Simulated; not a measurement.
## Magnetic state of GdS from several starts

A self-consistent run ends on one state, which hangs on the start. Several orders of GdS are therefore started and their energies compared.

Main program and level: unnamed code; PBE with U = 6 eV on Gd f; plane-wave spin-polarised DFT, collinear, PAW, self-consistent single point; PAW set soft_1.

### 1. The starting structure

The structure is cubic, space group Fm-3m (No. 225). The conventional cell has a = 5.591 Å, b = 5.591 Å, c = 5.591 Å, α = 90.00°, β = 90.00°, γ = 90.00°. Gd has 6 S at 2.80 Å nearest. S has 6 Gd at 2.80 Å nearest. Farther neighbours and most contacts between anions are not listed.

As a file:

```cif
data_structure
_symmetry_space_group_name_H-M 'Fm-3m'
_symmetry_Int_Tables_number 225
_cell_length_a 5.5912
_cell_length_b 5.5912
_cell_length_c 5.5912
_cell_angle_alpha 90.000
_cell_angle_beta 90.000
_cell_angle_gamma 90.000
_cell_volume 174.79
loop_
_atom_site_label
_atom_site_type_symbol
_atom_site_symmetry_multiplicity
_atom_site_Wyckoff_symbol
_atom_site_fract_x
_atom_site_fract_y
_atom_site_fract_z
_atom_site_occupancy
Gd1 Gd 4 a 0.00000 0.00000 0.00000 1
S1 S 4 b 0.50000 0.00000 0.00000 1
```

### 2. Start 1: ferro +

The first start has every moment pointing the same way.

The input, input.yaml:

```yaml
crystal:
  lattice:
    - [0.0, 2.7955983963, 2.7955983963]
    - [2.7955983963, 0.0, 2.7955983963]
    - [2.7955983963, 2.7955983963, 0.0]
  atoms:
    - { symbol: Gd, position: [0.0, 0.0, 0.0], spin: 7.0 }
    - { symbol: S, position: [0.5, 0.5, 0.5] }
magnetization:
  spin_polarized: true
kpoints:
  mp_grid: { grid: [8, 8, 8] }
hamiltonian:
  xc: pbe
  hubbard:
    sites: [{ species: Gd, l: f, u_eff: 6.0 }]
    projectors: ortho-atomic
  pseudopotentials: { kind: paw, paw: { folder: soft_1 } }
scf:
  occupations: { method: fermi_dirac, width: 0.05 }
  lower_state_search: "off"
checkpoint:
  write: ground.run
  compress: false
  write_wavefunctions: false
  write_every: 100000
```

Command:

```
$ dft run input.yaml --threads 4 --pin off --max-ram 8192MiB --backend cpu --events-out ev --progress --plain --runs-dir out
```

Numbers of over 12 decimals in the logs are rounded to 6 here.

The program printed:

```text
Engine: dft, aarch64-unknown-linux-gnu
Pseudopotentials: kind: paw
Pseudopotential: Gd, paw, valence charge 18, recommended cutoff 420 eV (normal), soft_1/Gd.paw
Pseudopotential: S, paw, valence charge 6, recommended cutoff 420 eV (normal), soft_1/S.paw
Functional definition: PBE
  parameter kappa = 0.804
  parameter beta = 0.066725
  exchange = pbe_x(kappa = kappa, mu = beta*pi^2/3)
  correlation = pbe_c(beta = beta)
Crystal: 2 atoms, lattice volume = 43.697 Å³
Basis set: ecut = 420 eV, 869 PW (Γ)
Bands: 20, of which v1, the nominal top of the filled ones, is band 12 counted from 1 (11 counted from 0)
Symmetry: 48 space group operations
Space group: Fm-3m (ITA 225), of the structure as read, at distance tolerance 3.5e-5 Å
Magnetic group: BNS 225.116 (UNI 1618), of the structure as read, at distance tolerance 3.5e-5 Å
k-points: 29 of 512
Non-local potential: Gd, projectors of the file, l = 0: 3, l = 1: 2, l = 2: 2, l = 3: 3
Non-local potential: S, projectors of the file, l = 0: 2, l = 1: 2, l = 2: 1
PAW form: soft (Blöchl's): semilocal exchange-correlation on the pseudo side does not see the compensation charge
PAW one-centre angular grid: Gd, 590 points (default); XC on 64 Gauss nodes
PAW one-centre angular grid: S, 110 points (default); XC on 64 Gauss nodes
Initial density: superposition of atomic densities (chi_scale 0.1, normalization cell, long waves kept (reshape's long-wave potential 0.00 eV rms))
Starting moments: Σ|m| = 7 μB on 1 of 2 sites
Initial wavefunctions: pseudopotential atomic-orbital guess
Functional: x = pbe(κ = 0.804, μ = 0.219515), c = pbe(β = 0.066725)
iter 1 solved again at ethr=1.92e-3 eV; its pass at ethr=3.10e-3 eV (dr2=4.62e-1 eV) is discarded
SCF iter   1: F=—  HF=-10235.458419 eV  |F-HF|=—  |Δ(HF+E_count)|=         —  Δρ=2.50e-1 (↑2.03e-1 ↓2.50e-1)  dr2=4.65e-1  dr2_m=2.05e1  M=7.579 μB ∫|m|=7.722 μB  β_m=1.00  ethr=1.92e-3  ⟨swp⟩=1.0  Hψ=15439  notcnv=0
automatic band count: the SCF goes on with 24 bands, as 20 were too few: the levels above may hold too much charge
preconditioner: auto → Kerker (q_TF=auto, 2.469 Å⁻¹)  [metal: Δε(μ)=0.048 eV  Ē_g=15.377 eV  σ=0.050 eV  W_gap=0.23  n_scr=14 (ndim 8)  ℏωp=26.3 eV  f_vac=0.000  D(μ)=0.66/eV (n_scr^D=0)]
spin=Collinear: Kerker preconditioning applied to the charge; magnetization (m = ρ↑ − ρ↓) channel mixes plain (no charge-response kernel on spin).
SCF iter   2: F=—  HF=-10232.525353 eV  |F-HF|=—  |Δ(HF+E_count)|=    2.93e0  Δρ=3.00e-2 (↑1.13e-2 ↓3.00e-2)  dr2=1.87e-1  dr2_m=9.47e-2  M=7.339 μB ∫|m|=7.482 μB  β_m=0.30  ethr=1.92e-3  ⟨swp⟩=3.0  Hψ=3252  notcnv=0
SCF iter   3: F=—  HF=-10235.950623 eV  |F-HF|=—  |Δ(HF+E_count)|=    3.43e0  Δρ=1.59e-2 (↑1.21e-2 ↓1.59e-2)  dr2=1.06e-2  dr2_m=7.43e-2  M=7.317 μB ∫|m|=7.443 μB  β_m=0.30  ethr=7.80e-4  ⟨swp⟩=2.1  Hψ=2983  notcnv=0  defer=94
SCF iter   4: F=—  HF=-10237.295783 eV  |F-HF|=—  |Δ(HF+E_count)|=    1.35e0  Δρ=1.01e-2 (↑9.50e-3 ↓1.01e-2)  dr2=3.67e-3  dr2_m=3.76e-2  M=7.302 μB ∫|m|=7.417 μB  β_m=0.30  ethr=4.42e-5  ⟨swp⟩=2.7  Hψ=2973  notcnv=0  defer=96
SCF iter   5: F=—  HF=-10237.922479 eV  |F-HF|=—  |Δ(HF+E_count)|=   6.27e-1  Δρ=6.54e-3 (↑6.54e-3 ↓6.54e-3)  dr2=1.40e-3  dr2_m=1.69e-2  M=7.290 μB ∫|m|=7.396 μB  β_m=0.30  ethr=1.53e-5  ⟨swp⟩=2.5  Hψ=2883  notcnv=0  defer=96
SCF iter   6: F=—  HF=-10238.225975 eV  |F-HF|=—  |Δ(HF+E_count)|=   3.03e-1  Δρ=4.88e-3 (↑4.88e-3 ↓4.04e-3)  dr2=1.85e-4  dr2_m=7.93e-3  M=7.280 μB ∫|m|=7.380 μB  β_m=0.30  ethr=5.82e-6  ⟨swp⟩=2.5  Hψ=2638  notcnv=0  defer=96
SCF iter   7: F=—  HF=-10238.376814 eV  |F-HF|=—  |Δ(HF+E_count)|=   1.51e-1  Δρ=3.24e-3 (↑3.24e-3 ↓2.73e-3)  dr2=1.26e-4  dr2_m=3.54e-3  M=7.273 μB ∫|m|=7.368 μB  β_m=0.30  ethr=7.71e-7  ⟨swp⟩=2.9  Hψ=2907  notcnv=0  defer=103
SCF iter   8: F=—  HF=-10238.452197 eV  |F-HF|=—  |Δ(HF+E_count)|=   7.54e-2  Δρ=2.13e-3 (↑1.74e-3 ↓2.13e-3)  dr2=8.43e-5  dr2_m=1.48e-3  M=7.269 μB ∫|m|=7.358 μB  β_m=0.30  ethr=5.25e-7  ⟨swp⟩=3.0  Hψ=2664  notcnv=0  defer=103
SCF iter   9: F=—  HF=-10238.489927 eV  |F-HF|=—  |Δ(HF+E_count)|=   3.77e-2  Δρ=1.44e-3 (↑1.44e-3 ↓1.39e-3)  dr2=2.48e-6  dr2_m=8.02e-4  M=7.265 μB ∫|m|=7.351 μB  β_m=0.30  ethr=3.51e-7  ⟨swp⟩=2.2  Hψ=2091  notcnv=0  defer=103
[...]
SCF iter  12: F=—  HF=-10238.523249 eV  |F-HF|=—  |Δ(HF+E_count)|=   4.79e-3  Δρ=5.36e-4 (↑4.88e-4 ↓5.36e-4)  dr2=6.81e-6  dr2_m=1.03e-4  M=7.259 μB ∫|m|=7.338 μB  β_m=0.30  ethr=8.10e-9  ⟨swp⟩=3.1  Hψ=2591  notcnv=0  defer=105
SCF iter  13: F=—  HF=-10238.525741 eV  |F-HF|=—  |Δ(HF+E_count)|=   2.49e-3  Δρ=4.65e-4 (↑4.65e-4 ↓3.98e-4)  dr2=1.34e-5  dr2_m=7.02e-5  M=7.257 μB ∫|m|=7.335 μB  β_m=0.30  ethr=8.10e-9  ⟨swp⟩=3.2  Hψ=2527  notcnv=0  defer=105
SCF iter  14: F=—  HF=-10238.526937 eV  |F-HF|=—  |Δ(HF+E_count)|=   1.20e-3  Δρ=3.25e-4 (↑3.25e-4 ↓3.05e-4)  dr2=4.46e-6  dr2_m=3.81e-5  M=7.256 μB ∫|m|=7.333 μB  β_m=0.30  ethr=8.10e-9  ⟨swp⟩=2.8  Hψ=2473  notcnv=0  defer=105
Mixer restart at iter 14: flushing history
spin-set hold released at iteration 14 (site moments contracting): the magnetisation degrees of freedom join the quasi-Newton model from the next iteration; the mixer history was flushed
SCF iter  15: F=—  HF=-10238.527533 eV  |F-HF|=—  |Δ(HF+E_count)|=   5.96e-4  Δρ=2.39e-4 (↑2.39e-4 ↓2.32e-4)  dr2=7.56e-7  dr2_m=2.19e-5  M=7.256 μB ∫|m|=7.332 μB  β_m=0.63  ethr=8.10e-9  ⟨swp⟩=2.1  Hψ=2005  notcnv=0  defer=105
SCF iter  16: F=—  HF=-10238.528150 eV  |F-HF|=—  |Δ(HF+E_count)|=   6.17e-4  Δρ=5.89e-5 (↑5.00e-5 ↓5.89e-5)  dr2=1.29e-7  dr2_m=1.15e-6  M=7.253 μB ∫|m|=7.327 μB  β_m=0.64  ethr=3.15e-9  ⟨swp⟩=3.3  Hψ=2892  notcnv=0  defer=105
SCF iter  17: F=—  HF=-10238.528153 eV  |F-HF|=—  |Δ(HF+E_count)|=   2.63e-6  Δρ=3.50e-5 (↑3.50e-5 ↓2.66e-5)  dr2=2.22e-7  dr2_m=3.50e-7  M=7.253 μB ∫|m|=7.326 μB  β_m=0.72  ethr=4.17e-10  ⟨swp⟩=3.6  Hψ=3062  notcnv=0
iter 18 met the thresholds in force, and the SCF goes on: an eigenvalue changes by 0.65 meV, over its tolerance of 0.50 meV (output.eigenvalues, Limitations)
SCF iter  18: F=-10238.528154 eV  HF=-10238.528154 eV  |F-HF|=1.32e-7  |Δ(HF+E_count)|=   6.78e-7  Δρ=1.38e-5 (↑1.17e-5 ↓1.38e-5)  dr2=2.15e-8  dr2_m=6.10e-8  M=7.253 μB ∫|m|=7.325 μB  β_m=0.83  ethr=4.17e-10  ⟨swp⟩=1.0  Hψ=3638  notcnv=0
SCF iter  19: F=-10238.528154 eV  HF=-10238.528154 eV  |F-HF|=1.64e-8  |Δ(HF+E_count)|=   2.14e-7  Δρ=4.28e-6 (↑3.64e-6 ↓4.28e-6)  dr2=4.55e-9  dr2_m=5.60e-9  M=7.252 μB ∫|m|=7.325 μB  ethr=8.96e-11  ⟨swp⟩=1.2  Hψ=3697  notcnv=0
SCF 1 converged in 19 iterations: F = -10238.528154 eV  dr2 = 4.55e-9
  greatest PAW one-centre occupation: 0.997 electrons in one spin orbital (limit 2), on the Gd atom at site 0 (counted from 0), in its partial waves of l = 0
SCF converged after 19 iterations
an eigenvalue changed by more than its tolerance at an iteration that met the thresholds in force, so the SCF went on 1 time: the last check found none over its tolerance
Magnetization: 7.2524 μB (15.6262 up, 8.3738 down)
Absolute magnetization: 7.3252 μB (∫|ρ↑−ρ↓|, with the PAW one-centre terms)
Spin contamination: 0.0092 ħ² per cell (⟨S²⟩ above its minimum at these occupations)
Per-site moments (μB) at R_I (Å): [(7.063287, 1.153184), (-0.032154, 1.153184)]
Free energy (F): -10238.528154 eV
Harris-Foulkes:  -10238.528154 eV  (|F-HF|=1.64e-8)
Internal energy: -10238.520240 eV  (E = F + TS)
E sigma→0 (E₀):  -10238.524197 eV
Entropy (-TS):   -0.007914 eV (-3.957 meV/atom)
Fermi energy:    13.779665 eV
--- Per-component energies (eV) ---
  E_band       = -15.623566
  E_kinetic    = 467.228233
  E_local      = -2260.367658  (includes V_loc(G=0)·N_el)
  E_nonlocal   = 480.007098
  E_hartree    = 925.616370
  E_xc         = -308.034663
  E_vxc        = -303.684219  (∫ρ·V_xc dr)
  E_hubbard    = 0.151670  (on-site DFT+U / exact-exchange correction)
  E_vhub       = -20.805719  (the Hubbard potential's part of the band-sum identity)
  E_paw        = -7114.592786  (= ΣΔE_a)
  E_vpaw       = -229.236017  (= ΣTr[D̂ρ^β])
  E_aug_tail   = 0.000000  (compensation charges beyond the density's cutoff)
  E_ewald      = -2428.528503
  E_smearing   = -0.007914  (= −TS)
  E_closure    = -0.000000  (closes the sum)
  Σ components = -10238.528154   (vs F -10238.528154, Δ=0.00e0)
Occupation matrices written to <dir>
```

Run time: 2.3 s. Hardware: 4 threads of Arm Neoverse V2, shared host; peak memory 0.31 GiB; 6.9 s of CPU time.

The column dr2 measures how far the density is from self-consistency, as an energy; F and HF (Harris–Foulkes) agree once it is small.

Site moment by atom:

| atom | site moment (μB) |
| --- | --- |
| Gd1 | 7.06 |
| S2 | -0.03 |

The run ends ferromagnetic, with moments up to 7.06 μB.

### 3. Order 2, typed as antiferro q=(0,0,1/2) +−

Wavevectors q are in fractions of the reciprocal vectors of the first cell as typed.

Opposed moments come next; the k mesh has the same density, so that energies compare.

The cell is doubled to 4 atoms to hold this order.

input.yaml, the sections that differ from step 2:

```yaml
crystal:
  lattice:
    - [0.0, 2.7955983963, 2.7955983963]
    - [2.7955983963, 0.0, 2.7955983963]
    - [5.5911967926, 5.5911967926, 0.0]
  atoms:
    - { symbol: Gd, position: [0.0, 0.0, 0.0], spin: 7.0 }
    - { symbol: Gd, position: [0.0, 0.0, 0.5], spin: -7.0 }
    - { symbol: S, position: [0.5, 0.5, 0.25] }
    - { symbol: S, position: [0.5, 0.5, 0.75] }
kpoints:
  mp_grid: { grid: [8, 8, 4] }
# magnetization, hamiltonian, scf, checkpoint: as in step 2
```

The program printed:

```text
[...]
Crystal: 4 atoms, lattice volume = 87.395 Å³
Basis set: ecut = 420 eV, 1731 PW (Γ)
Bands: 38, of which v1, the nominal top of the filled ones, is band 24 counted from 1 (23 counted from 0)
Symmetry: 12 space group operations
[...]
k-points: 35 of 256
[...]
Starting moments: Σ|m| = 14 μB on 2 of 4 sites
Starting magnetic order: antiferromagnet; a translation exchanges its spin sublattices: spin-degenerate at every k-point
[...]
SCF iter  16: F=-20477.093524 eV  HF=-20477.093524 eV  |F-HF|=2.33e-10  |Δ(HF+E_count)|=   2.20e-8  Δρ=4.85e-7 (↑4.85e-7 ↓4.85e-7)  dr2=8.84e-10  dr2_m=4.11e-11  M=0.000 μB ∫|m|=14.705 μB  ethr=5.64e-11  ⟨swp⟩=1.0  Hψ=3561  notcnv=0
SCF 1 converged in 16 iterations: F = -20477.093524 eV  dr2 = 8.84e-10
[...]
SCF converged after 16 iterations
[...]
Magnetization: 0.0000 μB (24.0000 up, 24.0000 down)
Absolute magnetization: 14.7047 μB (∫|ρ↑−ρ↓|, with the PAW one-centre terms)
[...]
Per-site moments (μB) at R_I (Å): [(7.081245, 1.153184), (-7.081245, 1.153184), (-3.27717309410936e-16, 1.153184), (3.8637288362426827e-16, 1.153184)]
Free energy (F): -20477.093524 eV
[...]
Internal energy: -20477.076597 eV  (E = F + TS)
E sigma→0 (E₀):  -20477.085060 eV
Entropy (-TS):   -0.016927 eV (-4.232 meV/atom)
Fermi energy:    13.790333 eV
[...]
Occupation matrices written to <dir>
```

Run time: 3.2 s. Hardware: 4 threads; peak memory 0.52 GiB.

Site moment by atom:

| atom | site moment (μB) |
| --- | --- |
| Gd1 | 7.08 |
| Gd2 | -7.08 |
| S3 | 0.00 |
| S4 | 0.00 |

The run ends antiferromagnetic, with moments up to 7.08 μB, 9.30 meV an atom below the first run in free energy.

### 4. Order 3, typed as antiferro q=(0,1/2,1/2) +−

A self-consistent run from these starting moments shows which magnetic state they lead to.

The cell is doubled to 4 atoms to hold this order.

This run holds the same structure in another cell (b 3.954 → 7.907 Å, c 7.907 → 6.848 Å, α 60.0 → 30.0°, β 60.0 → 54.7°).

input.yaml, the sections that differ from step 3:

```yaml
crystal:
  lattice:
    - [0.0, 2.7955983963, 2.7955983963]
    - [5.5911967926, 0.0, 5.5911967926]
    - [5.5911967926, 2.7955983963, 2.7955983963]
  atoms:
    - { symbol: Gd, position: [0.0, 0.0, 0.0], spin: 7.0 }
    - { symbol: Gd, position: [0.0, 0.5, 0.0], spin: -7.0 }
    - { symbol: S, position: [0.5, 0.0, 0.5] }
    - { symbol: S, position: [0.5, 0.5, 0.5] }
kpoints:
  mp_grid: { grid: [8, 4, 8] }
# magnetization, hamiltonian, scf, checkpoint: as in step 3
```

The program printed:

```text
[...]
Crystal: 4 atoms, lattice volume = 87.395 Å³
Basis set: ecut = 420 eV, 1715 PW (Γ)
Bands: 38, of which v1, the nominal top of the filled ones, is band 24 counted from 1 (23 counted from 0)
Symmetry: 16 space group operations
[...]
k-points: 39 of 256
[...]
Starting moments: Σ|m| = 14 μB on 2 of 4 sites
[...]
Absolute magnetization: 14.4692 μB (∫|ρ↑−ρ↓|, with the PAW one-centre terms)
[...]
Per-site moments (μB) at R_I (Å): [(7.044031, 1.153184), (-7.044031, 1.153184), (0.013140, 1.153184), (-0.013140, 1.153184)]
Free energy (F): -20477.055203 eV
[...]
Internal energy: -20477.037771 eV  (E = F + TS)
E sigma→0 (E₀):  -20477.046487 eV
Entropy (-TS):   -0.017433 eV (-4.358 meV/atom)
Fermi energy:    13.796568 eV
[...]
Occupation matrices written to <dir>
[key lines of the parts left out:]
SCF converged after 16 iterations
Magnetization: 0.0000 μB (24.0000 up, 24.0000 down)
```

Wall time 3 s (4 threads); peak memory 0.56 GiB.

Site moment by atom:

| atom | site moment (μB) |
| --- | --- |
| Gd1 | 7.04 |
| Gd2 | -7.04 |
| S3 | 0.01 |
| S4 | -0.01 |

The run ends antiferromagnetic, with moments up to 7.04 μB, 0.276 meV an atom above the first run in free energy.

### 5. Energies of the orders

Lowest of the starts tried; no proof of the ground state. Ranking, by row:

| typed order | final state | order kept | energy over the lowest (meV an atom) | energy (meV a magnetic atom) | largest moment (μB) | net moment (μB a cell) | atoms |
| --- | --- | --- | --- | --- | --- | --- | --- |
| antiferro q=(0,0,1/2) +- | antiferromagnetic | yes | 0 | 0 | 7.081 | 0 | 4 |
| ferro + | ferromagnetic | yes | 9.304 | 18.61 | 7.063 | 7.252 | 2 |
| antiferro q=(0,1/2,1/2) +- | antiferromagnetic | yes | 9.58 | 19.16 | 7.044 | 0 | 4 |

### 6. Check by the couplings

Couplings from a run on the lowest state (constrained moments), for some of the shells:

| pair | distance (Å) | mean J (meV) | range within the shell (meV) |
| --- | --- | --- | --- |
| Gd–Gd | 3.95 | -0.500 | 0.054 |
| Gd–Gd | 5.59 | -1.68 | 0 |
| Gd–Gd | 6.85 | 0.308 | 0.13 |
| Gd–Gd | 7.91 | -0.00143 | 0.043 |
| Gd–Gd | 8.84 | 0.167 | 0.0092 |
| Gd–Gd | 9.68 | -0.00180 | 0.030 |
| Gd–Gd | 10.46 | -0.0368 | 0.050 |

With E = −Σ J e·e over ordered pairs, summed pair by pair out to 11.18 Å, the orders cost (meV a magnetic atom):

| typed order | self-consistent | from the couplings |
| --- | --- | --- |
| antiferro q=(0,0,1/2) +- | 0.0 | 0.0 |
| ferro + | 18.6 | 16.5 |
| antiferro q=(0,1/2,1/2) +- | 19.2 | 21.4 |

### 7. Outcome

```json
{"lowest state found": "antiferromagnetic (typed antiferro q=(0,0,1/2) +−)", "largest site moment in that state": "7.08 μB", "net moment a cell in that state": "0 μB", "next state": "ferromagnetic, 18.6 meV a magnetic atom higher"}
```

**Reading.** Of the runs that finished, the antiferromagnetic state from the start «antiferro q=(0,0,1/2) +−» lies lowest, with moments up to 7.08 μB, 19 meV a magnetic atom below the next, a ferromagnetic state. The moments on Gd change by no more than 1 % between the orders, so they keep their size. A coupling run on the lowest state with moments reads a negative rotation (-1.4 meV a cell at q = (0.00, -0.50, 0.00) of its cell, a point of a coarse mesh), so another order, collinear or not, may lie lower; for orders in the ranking the self-consistent energies outweigh this reading. The couplings rank the orders as the self-consistent runs do; the largest miss is 2.22 meV, on an order at 19.2 meV.

What this leaves open: Only free energies at a smearing of 0.05 eV are compared; with states at the Fermi level the differences shift at zero width. Only the starts of this study were tried; further patterns, canted and longer-period orders are not in the ranking. The cell is a computed entry of a database, at its computed volume; whether it is the phase that this substance takes at low temperature was not checked, so the results belong to this structure alone. The program's own search for lower states was off in the run that this rests on. The 4f shell is half filled, so it carries no orbital moment to first order.

[Logs and program files are shortened in this print: banners, set-up blocks, solver, clock and traceback lines can be left out without a mark of their own.]

[Logs are printed without paths, hosts, clocks, repeated set-up lines and the standing remarks that a program may print on its own settings, such as how far it seeks lower states.]

[Hosts, paths, dates, database ids (printed as entryN), source tags and the programs' standing remarks are cut or masked in the printed files.]

[Where a cell is said to come from a database of computed structures, the database is the Materials Project.]
